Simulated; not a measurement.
**Formation energy and levels of the substitutional impurity Ba_Ga in GaN (P6_3mc)**

Charge states of Ba_Ga in GaN (P6_3mc), set against the band edges. Model: a cell of 72 host atoms with 1 Ga taken out and 1 Ba put in.

Method: place-levels on r2SCAN runs: charge-transition levels and formation energies with image-charge correction and potential alignment at the atomic sites; PAW set soft_1.

**Measured values to reproduce.**

“Momentum selectivity and anisotropy effects in the nitrogen K-edge resonant inelastic X-ray scattering from GaN” (2004, arxiv:cond-mat/0412304) quotes from earlier work for GaN, wurtzite (quoted literature value, sample not specified): band gap (experimental optical band gap (direct, Gamma)) 3.4 eV [Rounded literature optical gap quoted in passing for comparison with the calculation …].

## Step 1: Set-up

The cell holds 72 atoms: 35 Ga, 36 N and 1 Ba. Cell: a = 9.550 Å, b = 9.550 Å, c = 10.368 Å, α = 90.0°, β = 90.0°, γ = 120.0°. It derives from GaN (space group P6_3mc). Nearest the centre at fractional (0.444, 0.556, 0.500): Ba34 at 0.00 Å, N11 at 1.95 Å, N43 at 1.95 Å, N35 at 1.95 Å, N40 at 1.95 Å, Ga13 at 3.18 Å, Ga41 at 3.18 Å, Ga9 at 3.18 Å.

Coordinates:

```xyz
72
Lattice="9.5498 0.0000 0.0000 -4.7749 8.2704 0.0000 0.0000 0.0000 10.3677" Properties=species:S:1:pos:R:3 pbc="T T T"
Ga    1.5916    0.9189    2.5873
Ga    0.0000    1.8379    5.1792
N     1.5916    0.9189    4.5405
N     0.0000    1.8379    1.9486
Ga    1.5916    0.9189    7.7711
Ga    0.0000    1.8379   10.3630
N     1.5916    0.9189    9.7243
N     0.0000    1.8379    7.1324
Ga    0.0000    3.6757    2.5873
Ga   -1.5916    4.5947    5.1792
N     0.0000    3.6757    4.5405
N    -1.5916    4.5947    1.9486
Ga    0.0000    3.6757    7.7711
Ga   -1.5916    4.5947   10.3630
N     0.0000    3.6757    9.7243
N    -1.5916    4.5947    7.1324
Ga   -1.5916    6.4325    2.5873
Ga   -3.1833    7.3515    5.1792
N    -1.5916    6.4325    4.5405
N    -3.1833    7.3515    1.9486
Ga   -1.5916    6.4325    7.7711
Ga   -3.1833    7.3515   10.3630
N    -1.5916    6.4325    9.7243
N    -3.1833    7.3515    7.1324
Ga    4.7749    0.9189    2.5873
Ga    3.1833    1.8379    5.1792
N     4.7749    0.9189    4.5405
N     3.1833    1.8379    1.9486
Ga    4.7749    0.9189    7.7711
Ga    3.1833    1.8379   10.3630
N     4.7749    0.9189    9.7243
N     3.1833    1.8379    7.1324
Ga    3.1833    3.6757    2.5873
Ba    1.5916    4.5947    5.1792
N     3.1833    3.6757    4.5405
N     1.5916    4.5947    1.9486
Ga    3.1833    3.6757    7.7711
Ga    1.5916    4.5947   10.3630
N     3.1833    3.6757    9.7243
N     1.5916    4.5947    7.1324
Ga    1.5916    6.4325    2.5873
Ga    0.0000    7.3515    5.1792
N     1.5916    6.4325    4.5405
N     0.0000    7.3515    1.9486
Ga    1.5916    6.4325    7.7711
Ga    0.0000    7.3515   10.3630
N     1.5916    6.4325    9.7243
N     0.0000    7.3515    7.1324
Ga    7.9582    0.9189    2.5873
Ga    6.3665    1.8379    5.1792
N     7.9582    0.9189    4.5405
N     6.3665    1.8379    1.9486
Ga    7.9582    0.9189    7.7711
Ga    6.3665    1.8379   10.3630
N     7.9582    0.9189    9.7243
N     6.3665    1.8379    7.1324
Ga    6.3665    3.6757    2.5873
Ga    4.7749    4.5947    5.1792
N     6.3665    3.6757    4.5405
N     4.7749    4.5947    1.9486
Ga    6.3665    3.6757    7.7711
Ga    4.7749    4.5947   10.3630
N     6.3665    3.6757    9.7243
N     4.7749    4.5947    7.1324
Ga    4.7749    6.4325    2.5873
Ga    3.1833    7.3515    5.1792
N     4.7749    6.4325    4.5405
N     3.1833    7.3515    1.9486
Ga    4.7749    6.4325    7.7711
Ga    3.1833    7.3515   10.3630
N     4.7749    6.4325    9.7243
N     3.1833    7.3515    7.1324
```

Screening for the image-charge correction: ε∞ = (5.83, 5.83, 6.02), ε0 = (10.10, 10.10, 11.19), computed on the host (DFPT, PBEsol, on the r2SCAN cell), and a cell off the functional's own equilibrium shifts the ionic part.

The cell's shortest repeat is 9.5 Å.

## Step 2: What was run first

Levels follow from differences of total energies between charge states, each relaxed by itself.

Random displacements of about 0.05 Å break the site symmetry at the start, so that the relaxation can reach a distorted minimum if there is one. Forces are taken at one point at (¼, ¼, ¼). The cell holds 1 electron more than the neutral one, with a uniform background that keeps it neutral on the whole.

The sampling was tested on the host first: at the k-points planned (1x1x1 shifted 0.25 0.25 0.25) its energy lies -0.023 eV an atom from the dense-mesh value, a large miss, so this sampling is coarse for the host.

One state's input; the others differ in charge, spin, start and seed, and in occupations where the table says so.

Contents of qm1.relax/input.yaml:

```yaml
crystal:
  lattice:
    - [9.54981763, 0.0, 0.0]
    - [-4.77490882, 8.27038467, 0.0]
    - [0.0, 0.0, 10.36766323]
  atoms:
    - { symbol: Ga, position: [0.22222222, 0.11111111, 0.24955312] }
    - { symbol: Ga, position: [0.11111111, 0.22222222, 0.49955312] }
    - { symbol: "N", position: [0.22222222, 0.11111111, 0.43794688] }
    - { symbol: "N", position: [0.11111111, 0.22222222, 0.18794688] }
    - { symbol: Ga, position: [0.22222222, 0.11111111, 0.74955312] }
    - { symbol: Ga, position: [0.11111111, 0.22222222, 0.99955312] }
    - { symbol: "N", position: [0.22222222, 0.11111111, 0.93794688] }
    - { symbol: "N", position: [0.11111111, 0.22222222, 0.68794688] }
    - { symbol: Ga, position: [0.22222222, 0.44444444, 0.24955312] }
    - { symbol: Ga, position: [0.11111111, 0.55555556, 0.49955312] }
    - { symbol: "N", position: [0.22222222, 0.44444444, 0.43794688] }
    - { symbol: "N", position: [0.11111111, 0.55555556, 0.18794688] }
    - { symbol: Ga, position: [0.22222222, 0.44444444, 0.74955312] }
    - { symbol: Ga, position: [0.11111111, 0.55555556, 0.99955312] }
    - { symbol: "N", position: [0.22222222, 0.44444444, 0.93794688] }
    - { symbol: "N", position: [0.11111111, 0.55555556, 0.68794688] }
    - { symbol: Ga, position: [0.22222222, 0.77777778, 0.24955312] }
    - { symbol: Ga, position: [0.11111111, 0.88888889, 0.49955312] }
    - { symbol: "N", position: [0.22222222, 0.77777778, 0.43794688] }
    - { symbol: "N", position: [0.11111111, 0.88888889, 0.18794688] }
    - { symbol: Ga, position: [0.22222222, 0.77777778, 0.74955312] }
    - { symbol: Ga, position: [0.11111111, 0.88888889, 0.99955312] }
    - { symbol: "N", position: [0.22222222, 0.77777778, 0.93794688] }
    - { symbol: "N", position: [0.11111111, 0.88888889, 0.68794688] }
    - { symbol: Ga, position: [0.55555556, 0.11111111, 0.24955312] }
    - { symbol: Ga, position: [0.44444444, 0.22222222, 0.49955312] }
    - { symbol: "N", position: [0.55555556, 0.11111111, 0.43794688] }
    - { symbol: "N", position: [0.44444444, 0.22222222, 0.18794688] }
    - { symbol: Ga, position: [0.55555556, 0.11111111, 0.74955312] }
    - { symbol: Ga, position: [0.44444444, 0.22222222, 0.99955312] }
    - { symbol: "N", position: [0.55555556, 0.11111111, 0.93794688] }
    - { symbol: "N", position: [0.44444444, 0.22222222, 0.68794688] }
    - { symbol: Ga, position: [0.55555556, 0.44444444, 0.24955312] }
    - { symbol: Ba, position: [0.44444444, 0.55555556, 0.49955312] }
    - { symbol: "N", position: [0.55555556, 0.44444444, 0.43794688] }
    - { symbol: "N", position: [0.44444444, 0.55555556, 0.18794688] }
    - { symbol: Ga, position: [0.55555556, 0.44444444, 0.74955312] }
    - { symbol: Ga, position: [0.44444444, 0.55555556, 0.99955312] }
    - { symbol: "N", position: [0.55555556, 0.44444444, 0.93794688] }
    - { symbol: "N", position: [0.44444444, 0.55555556, 0.68794688] }
    - { symbol: Ga, position: [0.55555556, 0.77777778, 0.24955312] }
    - { symbol: Ga, position: [0.44444444, 0.88888889, 0.49955312] }
    - { symbol: "N", position: [0.55555556, 0.77777778, 0.43794688] }
    - { symbol: "N", position: [0.44444444, 0.88888889, 0.18794688] }
    - { symbol: Ga, position: [0.55555556, 0.77777778, 0.74955312] }
    - { symbol: Ga, position: [0.44444444, 0.88888889, 0.99955312] }
    - { symbol: "N", position: [0.55555556, 0.77777778, 0.93794688] }
    - { symbol: "N", position: [0.44444444, 0.88888889, 0.68794688] }
    - { symbol: Ga, position: [0.88888889, 0.11111111, 0.24955312] }
    - { symbol: Ga, position: [0.77777778, 0.22222222, 0.49955312] }
    - { symbol: "N", position: [0.88888889, 0.11111111, 0.43794688] }
    - { symbol: "N", position: [0.77777778, 0.22222222, 0.18794688] }
    - { symbol: Ga, position: [0.88888889, 0.11111111, 0.74955312] }
    - { symbol: Ga, position: [0.77777778, 0.22222222, 0.99955312] }
    - { symbol: "N", position: [0.88888889, 0.11111111, 0.93794688] }
    - { symbol: "N", position: [0.77777778, 0.22222222, 0.68794688] }
    - { symbol: Ga, position: [0.88888889, 0.44444444, 0.24955312] }
    - { symbol: Ga, position: [0.77777778, 0.55555556, 0.49955312] }
    - { symbol: "N", position: [0.88888889, 0.44444444, 0.43794688] }
    - { symbol: "N", position: [0.77777778, 0.55555556, 0.18794688] }
    - { symbol: Ga, position: [0.88888889, 0.44444444, 0.74955312] }
    - { symbol: Ga, position: [0.77777778, 0.55555556, 0.99955312] }
    - { symbol: "N", position: [0.88888889, 0.44444444, 0.93794688] }
    - { symbol: "N", position: [0.77777778, 0.55555556, 0.68794688] }
    - { symbol: Ga, position: [0.88888889, 0.77777778, 0.24955312] }
    - { symbol: Ga, position: [0.77777778, 0.88888889, 0.49955312] }
    - { symbol: "N", position: [0.88888889, 0.77777778, 0.43794688] }
    - { symbol: "N", position: [0.77777778, 0.88888889, 0.18794688] }
    - { symbol: Ga, position: [0.88888889, 0.77777778, 0.74955312] }
    - { symbol: Ga, position: [0.77777778, 0.88888889, 0.99955312] }
    - { symbol: "N", position: [0.88888889, 0.77777778, 0.93794688] }
    - { symbol: "N", position: [0.77777778, 0.88888889, 0.68794688] }
  host:
    repeats: [3, 3, 2]
    atoms:
      - { symbol: Ga, position: [0.66666667, 0.33333333, 0.49910624] }
      - { symbol: Ga, position: [0.33333333, 0.66666667, 0.99910624] }
      - { symbol: "N", position: [0.66666667, 0.33333333, 0.87589376] }
      - { symbol: "N", position: [0.33333333, 0.66666667, 0.37589376] }
total_charge: -1
basis:
  ecutwfc: 500
  xc_grid: 2
hamiltonian:
  xc: r2scan
  pseudopotentials: { kind: paw, paw: { folder: soft_1 } }
kpoints:
  mp_grid: { grid: [1, 1, 1], shift: [0.25, 0.25, 0.25] }
scf:
  occupations: { method: fixed }
  max_iter: 60
output:
  forces: true
  charged_corrections:
    epsilon: [5.83, 5.83, 6.02]
    static_epsilon: [10.1, 10.1, 11.19]
    defect_position: [0.444444, 0.555556, 0.499553]
relax:
  f_tol: 0.02
  max_steps: 80
  random_displacement: { amplitude: 0.05, seed: 5732 }
checkpoint:
  write: "../qm1.relax.run"
  compress: false
  write_wavefunctions: true
  write_every: 100000
```

Run with:

```
$ dft run input.yaml --threads 4 --pin off --max-ram 15073MiB --backend cpu --events-out ev --progress --plain --runs-dir out
```

Defect states can disperse in a cell of this size, so the energy is taken again at a 2×2×2 shifted mesh, on the relaxed structure.

The run of this state that the levels use, under r2SCAN:

Contents of qm1.point/input.yaml:

```yaml
crystal:
  checkpoint: "../qm1.relax.run"
  host: checkpoint
total_charge: -1
basis:
  ecutwfc: 500
  xc_grid: 2
hamiltonian:
  xc: r2scan
  pseudopotentials: { kind: paw, paw: { folder: soft_1 } }
kpoints:
  mp_grid: { grid: [2, 2, 2], shift: [0.5, 0.5, 0.5] }
scf:
  occupations: { method: fermi_dirac, width: 0.01 }
  max_iter: 60
output:
  forces: true
  eigenvalues: true
  charged_corrections:
    epsilon: [5.83, 5.83, 6.02]
    static_epsilon: [10.1, 10.1, 11.19]
    defect_position: [0.444444, 0.555556, 0.499553]
  eigenstates: { localisation: true }
  populations: true
  band_densities: [{ bands: [v1, v1] }, { bands: [c1, c1] }]
  write_density: true
  write_potential: true
  volumetric_format: npy
checkpoint:
  read: "../qm1.relax.run"
  write: "../qm1.point.run"
  compress: false
  write_wavefunctions: false
  write_every: 100000
```

Relaxations under r2SCAN at one point at (¼, ¼, ¼); times on 4 threads of Arm Neoverse V1, shared host:

| charge | moment (μB) | occupations | outcome | steps | largest displacement against the far atoms (Å) | time |
| --- | --- | --- | --- | --- | --- | --- |
| −1 | 0 | fixed | converged | 9 | 0.64 | 6.1 min |
| 0 | 1 | fixed | converged | 13 | 0.59 | 23 min |
| +1 | 0 | fixed | converged | 16 | 0.65 | 12 min |
| +1 | 2 | fixed | converged | 9 | 0.53 | 17 min |

Single points under r2SCAN at a 2×2×2 shifted mesh; times on 4 threads of Arm Neoverse V1, shared host:

| charge | moment (μB) | occupations | outcome | time |
| --- | --- | --- | --- | --- |
| −1 | 0 | fermi-dirac | converged | 4.5 min |
| 0 | 1 | fermi-dirac | converged | 11 min |
| +1 | 0 | fermi-dirac | converged | 4.1 min |
| +1 | 2 | fermi-dirac | converged | 10 min |

Distances (Å) from Ba34 to the nearest atoms after relaxation with r2SCAN:

| charge | moment (μB) | 1. | 2. | 3. | 4. | 5. | 6. |
| --- | --- | --- | --- | --- | --- | --- | --- |
| −1 | 0 | N 2.39 | N 2.41 | N 2.41 | N 2.45 | Ga 3.19 | Ga 3.20 |
| 0 | 1 | N 2.35 | N 2.40 | N 2.40 | N 2.43 | Ga 3.13 | Ga 3.13 |
| +1 | 0 | N 2.28 | N 2.39 | N 2.39 | N 2.42 | N 3.06 | Ga 3.08 |
| +1 | 2 | N 2.38 | N 2.40 | N 2.41 | N 2.41 | Ga 3.21 | Ga 3.22 |

(Continued in part 2 of 2.)

[Logs are printed without paths, hosts, clocks, repeated set-up lines and the standing remarks that a program may print on its own settings, such as how far it seeks lower states.]

[Hosts, paths, dates, database ids (printed as entryN), source tags and the programs' standing remarks are cut or masked in the printed files.]

[Where a table of states has a column of steps, it counts the stored structures, which are thinned; the runs took as many ionic steps or more.]

[A defect's name tells the site on which it was built; relaxed atoms can leave that site.]

[For some hosts the program warned that the k-mesh of the response run may be too coarse for force constants and the static dielectric constant; such warnings are not shown here.]
